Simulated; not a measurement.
## Ni3Pt: parallel and opposed starts

Does Ni3Pt prefer parallel or opposed moments?

Main program and level: unnamed code; PBE; plane-wave spin-polarised DFT, collinear, PAW, self-consistent single point; PAW set soft_1.

## Step 1: The starting structure

Symmetry: Pm-3m, No. 221, cubic system. Conventional cell: a = 3.625 Å, b = 3.625 Å, c = 3.625 Å, α = 90.00°, β = 90.00°, γ = 90.00°. Nearest to Ni lie 8 Ni at 2.56 Å and 4 Pt at 2.56 Å. Pt has 12 Ni at 2.56 Å nearest. Farther neighbours are not listed.

Structure file:

```cif
data_structure
_symmetry_space_group_name_H-M 'Pm-3m'
_symmetry_Int_Tables_number 221
_cell_length_a 3.6246
_cell_length_b 3.6246
_cell_length_c 3.6246
_cell_angle_alpha 90.000
_cell_angle_beta 90.000
_cell_angle_gamma 90.000
_cell_volume 47.62
loop_
_atom_site_label
_atom_site_type_symbol
_atom_site_symmetry_multiplicity
_atom_site_Wyckoff_symbol
_atom_site_fract_x
_atom_site_fract_y
_atom_site_fract_z
_atom_site_occupancy
Ni1 Ni 3 c 0.50000 0.00000 0.50000 1
Pt1 Pt 1 a 0.00000 0.00000 0.00000 1
```

## Step 2: Order 1, typed as ferro +++

A self-consistent run from these starting moments shows which magnetic state they lead to.

All moments start parallel, the simplest order.

input.yaml

```yaml
crystal:
  lattice:
    - [3.62456679, 0.0, 0.0]
    - [0.0, 3.62456679, 0.0]
    - [0.0, 0.0, 3.62456679]
  atoms:
    - { symbol: Ni, position: [0.5, 0.0, 0.5], spin: 1.0 }
    - { symbol: Ni, position: [0.0, 0.5, 0.5], spin: 1.0 }
    - { symbol: Ni, position: [0.5, 0.5, 0.0], spin: 1.0 }
    - { symbol: Pt, position: [0.0, 0.0, 0.0] }
magnetization:
  spin_polarized: true
kpoints:
  mp_grid: { grid: [8, 8, 8] }
hamiltonian:
  xc: pbe
  pseudopotentials: { kind: paw, paw: { folder: soft_1 } }
scf:
  occupations: { method: fermi_dirac, width: 0.05 }
  lower_state_search: "off"
checkpoint:
  write: ground.run
  compress: false
  write_wavefunctions: false
  write_every: 100000
```

Run with:

```bash
dft run input.yaml --threads 4 --pin off --max-ram 8192MiB --backend cpu --events-out ev --progress --plain --runs-dir out
```

Numbers of over 12 decimals in the logs are rounded to 6 here.

Log:

```text
Engine: dft, aarch64-unknown-linux-gnu
Pseudopotentials: kind: paw
Pseudopotential: Ni, paw, valence charge 18, recommended cutoff 420 eV (normal), soft_1/Ni.paw
Pseudopotential: Pt, paw, valence charge 18, recommended cutoff 420 eV (normal), soft_1/Pt.paw
Functional definition: PBE
  parameter kappa = 0.804
  parameter beta = 0.066725
  exchange = pbe_x(kappa = kappa, mu = beta*pi^2/3)
  correlation = pbe_c(beta = beta)
Crystal: 4 atoms, lattice volume = 47.618 Å³
Basis set: ecut = 420 eV, 925 PW (Γ)
Bands: 45, of which v1, the nominal top of the filled ones, is band 36 counted from 1 (35 counted from 0)
Symmetry: 48 space group operations
Space group: Pm-3m (ITA 221), of the structure as read, at distance tolerance 3.6e-5 Å
Magnetic group: BNS 221.92 (UNI 1594), of the structure as read, at distance tolerance 3.6e-5 Å
k-points: 35 of 512
Non-local potential: Ni, projectors of the file, l = 0: 3, l = 1: 2, l = 2: 3, l = 3: 1
Non-local potential: Pt, projectors of the file, l = 0: 3, l = 1: 2, l = 2: 2, l = 3: 1
PAW form: soft (Blöchl's): semilocal exchange-correlation on the pseudo side does not see the compensation charge
PAW one-centre angular grid: Ni, 590 points (default); XC on 64 Gauss nodes
PAW one-centre angular grid: Pt, 590 points (default); XC on 64 Gauss nodes
Initial density: superposition of atomic densities (chi_scale 0.1, normalization cell)
Starting moments: Σ|m| = 3 μB on 3 of 4 sites
Initial wavefunctions: pseudopotential atomic-orbital guess
Functional: x = pbe(κ = 0.804, μ = 0.219515), c = pbe(β = 0.066725)
SCF iter   1: F=—  HF=-30048.661348 eV  |F-HF|=—  |Δ(HF+E_count)|=         —  Δρ=2.02e-1 (↑9.49e-2 ↓2.02e-1)  dr2=5.14e1  dr2_m=2.25e0  M=1.211 μB ∫|m|=1.236 μB  β_m=0.30  ethr=3.10e-3  ⟨swp⟩=6.0  Hψ=10660  notcnv=0  defer=4
preconditioner: auto → Kerker (q_TF=auto, 2.923 Å⁻¹)  [metal: Δε(μ)=0.007 eV  Ē_g=9.695 eV  σ=0.050 eV  W_gap=0.03  n_scr=18 (ndim 8)  ℏωp=34.0 eV  f_vac=0.000  D(μ)=5.11/eV (n_scr^D=80)]
spin=Collinear: Kerker preconditioning applied to the charge; magnetization (m = ρ↑ − ρ↓) channel mixes plain (no charge-response kernel on spin).
SCF iter   2: F=—  HF=-30044.922939 eV  |F-HF|=—  |Δ(HF+E_count)|=    3.74e0  Δρ=7.31e-2 (↑6.23e-2 ↓7.31e-2)  dr2=3.96e0  dr2_m=3.95e-2  M=2.388 μB ∫|m|=2.483 μB  β_m=0.30  ethr=3.10e-3  ⟨swp⟩=3.2  Hψ=7199  notcnv=0  defer=142
SCF iter   3: F=—  HF=-30044.209952 eV  |F-HF|=—  |Δ(HF+E_count)|=   7.13e-1  Δρ=2.42e-2 (↑1.67e-2 ↓2.42e-2)  dr2=6.47e-1  dr2_m=8.51e-2  M=2.083 μB ∫|m|=2.204 μB  β_m=0.30  ethr=3.10e-3  ⟨swp⟩=2.9  Hψ=5432  notcnv=0  defer=132
SCF iter   4: F=—  HF=-30044.135372 eV  |F-HF|=—  |Δ(HF+E_count)|=   7.46e-2  Δρ=9.65e-3 (↑7.71e-3 ↓9.65e-3)  dr2=4.32e-2  dr2_m=1.64e-2  M=2.213 μB ∫|m|=2.359 μB  β_m=1.00  ethr=8.99e-4  ⟨swp⟩=2.2  Hψ=4428  notcnv=0  defer=132
SCF iter   5: F=—  HF=-30044.170133 eV  |F-HF|=—  |Δ(HF+E_count)|=   3.48e-2  Δρ=1.20e-2 (↑5.01e-3 ↓1.20e-2)  dr2=9.81e-2  dr2_m=1.48e-2  M=2.300 μB ∫|m|=2.518 μB  β_m=1.00  ethr=6.00e-5  ⟨swp⟩=2.1  Hψ=5493  notcnv=0  defer=135
SCF iter   6: F=—  HF=-30044.156887 eV  |F-HF|=—  |Δ(HF+E_count)|=   1.32e-2  Δρ=2.11e-3 (↑2.11e-3 ↓7.70e-4)  dr2=2.50e-3  dr2_m=5.57e-4  M=2.289 μB ∫|m|=2.526 μB  β_m=0.30  ethr=6.00e-5  ⟨swp⟩=2.3  Hψ=4556  notcnv=0  defer=143
SCF iter   7: F=—  HF=-30044.161188 eV  |F-HF|=—  |Δ(HF+E_count)|=   4.30e-3  Δρ=2.05e-3 (↑6.47e-4 ↓2.05e-3)  dr2=1.62e-3  dr2_m=7.23e-4  M=2.286 μB ∫|m|=2.526 μB  β_m=0.30  ethr=3.48e-6  ⟨swp⟩=2.1  Hψ=4434  notcnv=0  defer=143
Mixer restart at iter 7: flushing history
spin-set hold released at iteration 7 (site moments contracting): the magnetisation degrees of freedom join the quasi-Newton model from the next iteration; the mixer history was flushed
SCF iter   8: F=—  HF=-30044.163305 eV  |F-HF|=—  |Δ(HF+E_count)|=   2.12e-3  Δρ=9.54e-4 (↑6.62e-4 ↓9.54e-4)  dr2=2.75e-4  dr2_m=2.39e-4  M=2.296 μB ∫|m|=2.539 μB  β_m=0.57  ethr=2.24e-6  ⟨swp⟩=1.4  Hψ=3155  notcnv=0  defer=143
SCF iter   9: F=—  HF=-30044.165904 eV  |F-HF|=—  |Δ(HF+E_count)|=   2.60e-3  Δρ=1.44e-3 (↑1.44e-3 ↓1.36e-3)  dr2=2.23e-3  dr2_m=1.31e-4  M=2.307 μB ∫|m|=2.557 μB  β_m=0.56  ethr=3.82e-7  ⟨swp⟩=2.0  Hψ=5572  notcnv=0  defer=143
SCF iter  10: F=—  HF=-30044.166075 eV  |F-HF|=—  |Δ(HF+E_count)|=   1.71e-4  Δρ=1.28e-3 (↑6.15e-4 ↓1.28e-3)  dr2=2.17e-4  dr2_m=3.68e-4  M=2.326 μB ∫|m|=2.581 μB  β_m=0.78  ethr=3.82e-7  ⟨swp⟩=2.0  Hψ=5588  notcnv=0  defer=143
SCF iter  11: F=—  HF=-30044.166144 eV  |F-HF|=—  |Δ(HF+E_count)|=   6.93e-5  Δρ=5.45e-4 (↑2.88e-4 ↓5.45e-4)  dr2=1.04e-4  dr2_m=6.31e-5  M=2.337 μB ∫|m|=2.596 μB  β_m=0.86  ethr=3.02e-7  ⟨swp⟩=2.0  Hψ=4253  notcnv=0  defer=143
SCF iter  12: F=—  HF=-30044.166133 eV  |F-HF|=—  |Δ(HF+E_count)|=   1.10e-5  Δρ=3.12e-4 (↑9.14e-5 ↓3.12e-4)  dr2=5.63e-5  dr2_m=5.57e-6  M=2.341 μB ∫|m|=2.602 μB  β_m=0.87  ethr=1.45e-7  ⟨swp⟩=1.6  Hψ=3520  notcnv=0  defer=143
SCF iter  13: F=—  HF=-30044.166126 eV  |F-HF|=—  |Δ(HF+E_count)|=   7.09e-6  Δρ=3.53e-5 (↑2.45e-5 ↓3.53e-5)  dr2=8.95e-7  dr2_m=2.90e-8  M=2.340 μB ∫|m|=2.602 μB  β_m=0.93  ethr=7.81e-8  ⟨swp⟩=2.1  Hψ=3841  notcnv=0  defer=143
SCF iter  14: F=—  HF=-30044.166126 eV  |F-HF|=—  |Δ(HF+E_count)|=   6.38e-8  Δρ=2.29e-5 (↑1.42e-5 ↓2.29e-5)  dr2=4.21e-7  dr2_m=9.87e-9  M=2.340 μB ∫|m|=2.602 μB  β_m=0.92  ethr=1.24e-9  ⟨swp⟩=1.3  Hψ=3120  notcnv=0  defer=143
SCF iter  15: F=-30044.166126 eV  HF=-30044.166126 eV  |F-HF|=7.70e-9  |Δ(HF+E_count)|=   5.81e-8  Δρ=4.55e-6 (↑1.09e-6 ↓4.55e-6)  dr2=1.17e-8  dr2_m=1.66e-9  M=2.340 μB ∫|m|=2.602 μB  ethr=1.39e-10  ⟨swp⟩=2.1  Hψ=8746  notcnv=0
SCF 1 converged in 15 iterations: F = -30044.166126 eV  dr2 = 1.17e-8
  greatest PAW one-centre occupation: 1.001 electrons in one spin orbital (limit 2), on the Ni atom at site 2 (counted from 0), in its partial waves of l = 1
SCF converged after 15 iterations
Magnetization: 2.3403 μB (37.1702 up, 34.8298 down)
Absolute magnetization: 2.6042 μB (∫|ρ↑−ρ↓|, with the PAW one-centre terms)
Spin contamination: 0.0245 ħ² per cell (⟨S²⟩ above its minimum at these occupations)
Per-site moments (μB) at R_I (Å): [(0.701982, 1.057219), (0.701982, 1.057219), (0.701982, 1.057219), (0.342625, 1.057219)]
Free energy (F): -30044.166126 eV
Harris-Foulkes:  -30044.166126 eV  (|F-HF|=7.70e-9)
Internal energy: -30044.113739 eV  (E = F + TS)
E sigma→0 (E₀):  -30044.139933 eV
Entropy (-TS):   -0.052387 eV (-13.097 meV/atom)
Fermi energy:    19.743092 eV
--- Per-component energies (eV) ---
  E_band       = -963.406135
  E_kinetic    = 1614.513855
  E_local      = -9758.129513  (includes V_loc(G=0)·N_el)
  E_nonlocal   = -147.323459
  E_hartree    = 5075.572231
  E_xc         = -571.394668
  E_vxc        = -708.910006  (∫ρ·V_xc dr)
  E_paw        = -14454.232252  (= ΣΔE_a)
  E_vpaw       = -2114.715571  (= ΣTr[D̂ρ^β])
  E_aug_tail   = 0.004187  (compensation charges beyond the density's cutoff)
  E_ewald      = -11803.124121
  E_smearing   = -0.052387  (= −TS)
  E_closure    = -0.000000  (closes the sum)
  Σ components = -30044.166126   (vs F -30044.166126, Δ=0.00e0)
```

Elapsed: 5.6 s, on 4 threads of Arm Neoverse N1, shared host; peak memory 0.4 GiB.

Reading the cycles: dr2 is the Hartree energy of the density residual (eV), the measure of convergence; HF is the Harris–Foulkes estimate of the energy, which meets the free energy F at convergence.

Site moment by atom:

```tsv
atom	site moment (μB)
Ni1	0.702
Ni2	0.702
Ni3	0.702
Pt4	0.343
```

The run ends ferromagnetic, with moments up to 0.702 μB.

## Step 3: Start 2: antiferro q=(0,0,1/2) +−+−+−

Wavevectors q are in fractions of the reciprocal vectors of the first cell as typed.

Now an order with opposed moments, at the same cutoff and smearing.

This order needs a doubled cell of 8 atoms.

input.yaml, the sections that differ from step 2:

```yaml
crystal:
  lattice:
    - [3.62456679, 0.0, 0.0]
    - [0.0, 3.62456679, 0.0]
    - [0.0, 0.0, 7.24913358]
  atoms:
    - { symbol: Ni, position: [0.5, 0.0, 0.25], spin: 1.0 }
    - { symbol: Ni, position: [0.5, 0.0, 0.75], spin: -1.0 }
    - { symbol: Ni, position: [0.0, 0.5, 0.25], spin: 1.0 }
    - { symbol: Ni, position: [0.0, 0.5, 0.75], spin: -1.0 }
    - { symbol: Ni, position: [0.5, 0.5, 0.0], spin: 1.0 }
    - { symbol: Ni, position: [0.5, 0.5, 0.5], spin: -1.0 }
    - { symbol: Pt, position: [0.0, 0.0, 0.0] }
    - { symbol: Pt, position: [0.0, 0.0, 0.5] }
kpoints:
  mp_grid: { grid: [8, 8, 4] }
# magnetization, hamiltonian, scf, checkpoint: as in step 2
```

Log:

```text
[...]
Crystal: 8 atoms, lattice volume = 95.235 Å³
Basis set: ecut = 420 eV, 1841 PW (Γ)
Bands: 90, of which v1, the nominal top of the filled ones, is band 72 counted from 1 (71 counted from 0)
Symmetry: 8 space group operations
[...]
k-points: 45 of 256 (time reversal used)
[...]
Starting moments: Σ|m| = 6 μB on 6 of 8 sites
Starting magnetic order: antiferromagnet; a translation exchanges its spin sublattices: spin-degenerate at every k-point
[...]
SCF iter   1: F=—  HF=-60097.155544 eV  |F-HF|=—  |Δ(HF+E_count)|=         —  Δρ=1.64e-1 (↑1.64e-1 ↓1.64e-1)  dr2=1.05e2  dr2_m=5.93e0  M=0.000 μB ∫|m|=1.755 μB  β_m=0.30  ethr=3.10e-3  ⟨swp⟩=5.3  Hψ=13154  notcnv=0  defer=87
[...]
SCF iter  24: F=-60088.098785 eV  HF=-60088.098785 eV  |F-HF|=3.66e-8  |Δ(HF+E_count)|=   7.11e-9  Δρ=3.58e-6 (↑3.58e-6 ↓3.58e-6)  dr2=3.61e-8  dr2_m=1.01e-9  M=0.000 μB ∫|m|=0.914 μB  ethr=2.10e-11  ⟨swp⟩=1.8  Hψ=9459  notcnv=0
SCF 1 converged in 24 iterations: F = -60088.098785 eV  dr2 = 3.61e-8
[...]
SCF converged after 24 iterations
Magnetization: 0.0000 μB (72.0000 up, 72.0000 down)
Absolute magnetization: 0.9157 μB (∫|ρ↑−ρ↓|, with the PAW one-centre terms)
[...]
Per-site moments (μB) at R_I (Å): [(0.212883, 1.057219), (-0.212883, 1.057219), (0.212883, 1.057219), (-0.212883, 1.057219), (1.1024352985107411e-5, 1.057219), (-1.1024352985108284e-5, 1.057219), (2.9725187926983184e-6, 1.057219), (-2.972518792700232e-6, 1.057219)]
Free energy (F): -60088.098785 eV
[...]
Internal energy: -60087.918521 eV  (E = F + TS)
E sigma→0 (E₀):  -60088.008653 eV
Entropy (-TS):   -0.180264 eV (-22.533 meV/atom)
Fermi energy:    19.632001 eV
[...]
```

Wall time 42 s (4 threads); peak memory 0.71 GiB; 2.8 min of CPU time.

Site moment by atom:

```tsv
atom	site moment (μB)
Ni1	0.213
Ni2	-0.213
Ni3	0.213
Ni4	-0.213
Ni5	0.000
Ni6	0.000
Pt7	0.000
Pt8	0.000
```

The run ends antiferromagnetic, with moments up to 0.213 μB; some typed moments fell under 0.15 μB, 29.2 meV an atom above the first run in free energy.

## Step 4: Run 3 (antiferro q=(1/2,1/2,1/2) +−+−+−)

The density is converged from the given moments; the state reached depends on that start.

This order needs a doubled cell of 8 atoms.

This run holds the same structure in another cell (a 3.625 → 7.249 Å, b 3.625 → 5.126 Å, c 7.249 → 5.126 Å, α 90.0 → 60.0°, β 90.0 → 45.0°, γ 90.0 → 45.0°).

input.yaml, the sections that differ from step 3:

```yaml
crystal:
  lattice:
    - [7.24913358, 0.0, 0.0]
    - [3.62456679, 3.62456679, 0.0]
    - [3.62456679, 0.0, 3.62456679]
  atoms:
    - { symbol: Ni, position: [0.0, 0.0, 0.5], spin: 1.0 }
    - { symbol: Ni, position: [0.5, 0.0, 0.5], spin: -1.0 }
    - { symbol: Ni, position: [0.5, 0.5, 0.5], spin: 1.0 }
    - { symbol: Ni, position: [0.0, 0.5, 0.5], spin: -1.0 }
    - { symbol: Ni, position: [0.0, 0.5, 0.0], spin: 1.0 }
    - { symbol: Ni, position: [0.5, 0.5, 0.0], spin: -1.0 }
    - { symbol: Pt, position: [0.0, 0.0, 0.0] }
    - { symbol: Pt, position: [0.5, 0.0, 0.0] }
kpoints:
  mp_grid: { grid: [4, 8, 8] }
# magnetization, hamiltonian, scf, checkpoint: as in step 3
```

Log:

```text
[...]
Crystal: 8 atoms, lattice volume = 95.235 Å³
Basis set: ecut = 420 eV, 1837 PW (Γ)
Bands: 90, of which v1, the nominal top of the filled ones, is band 72 counted from 1 (71 counted from 0)
Symmetry: 12 space group operations
[...]
k-points: 35 of 256
[...]
Starting moments: Σ|m| = 6 μB on 6 of 8 sites
[...]
Per-site moments (μB) at R_I (Å): [(0.219047, 1.057219), (-0.219047, 1.057219), (0.219047, 1.057219), (-0.219047, 1.057219), (0.219047, 1.057219), (-0.219047, 1.057219), (-0.00249851, 1.057219), (0.00249851, 1.057219)]
Free energy (F): -60088.098448 eV
[...]
Internal energy: -60087.922363 eV  (E = F + TS)
E sigma→0 (E₀):  -60088.010405 eV
Entropy (-TS):   -0.176084 eV (-22.011 meV/atom)
Fermi energy:    19.630052 eV
[...]
[key lines of the parts left out:]
SCF converged after 20 iterations
Magnetization: 0.0000 μB (72.0000 up, 72.0000 down)
```

Elapsed: 17 s, on 4 threads; peak memory 0.72 GiB.

Site moment by atom:

```tsv
atom	site moment (μB)
Ni1	0.219
Ni2	-0.219
Ni3	0.219
Ni4	-0.219
Ni5	0.219
Ni6	-0.219
Pt7	-0.002
Pt8	0.002
```

The run ends antiferromagnetic, with moments up to 0.219 μB, 29.2 meV an atom above the first run in free energy.

(Continued in part 2 of 2.)

[Logs and program files are shortened in this print: banners, set-up blocks, solver, clock and traceback lines can be left out without a mark of their own.]

[Logs are printed without paths, hosts, clocks, repeated set-up lines and the standing remarks that a program may print on its own settings, such as how far it seeks lower states.]

[Hosts, paths, dates, database ids (printed as entryN), source tags and the programs' standing remarks are cut or masked in the printed files.]

[Where a cell is said to come from a database of computed structures, the database is the Materials Project.]
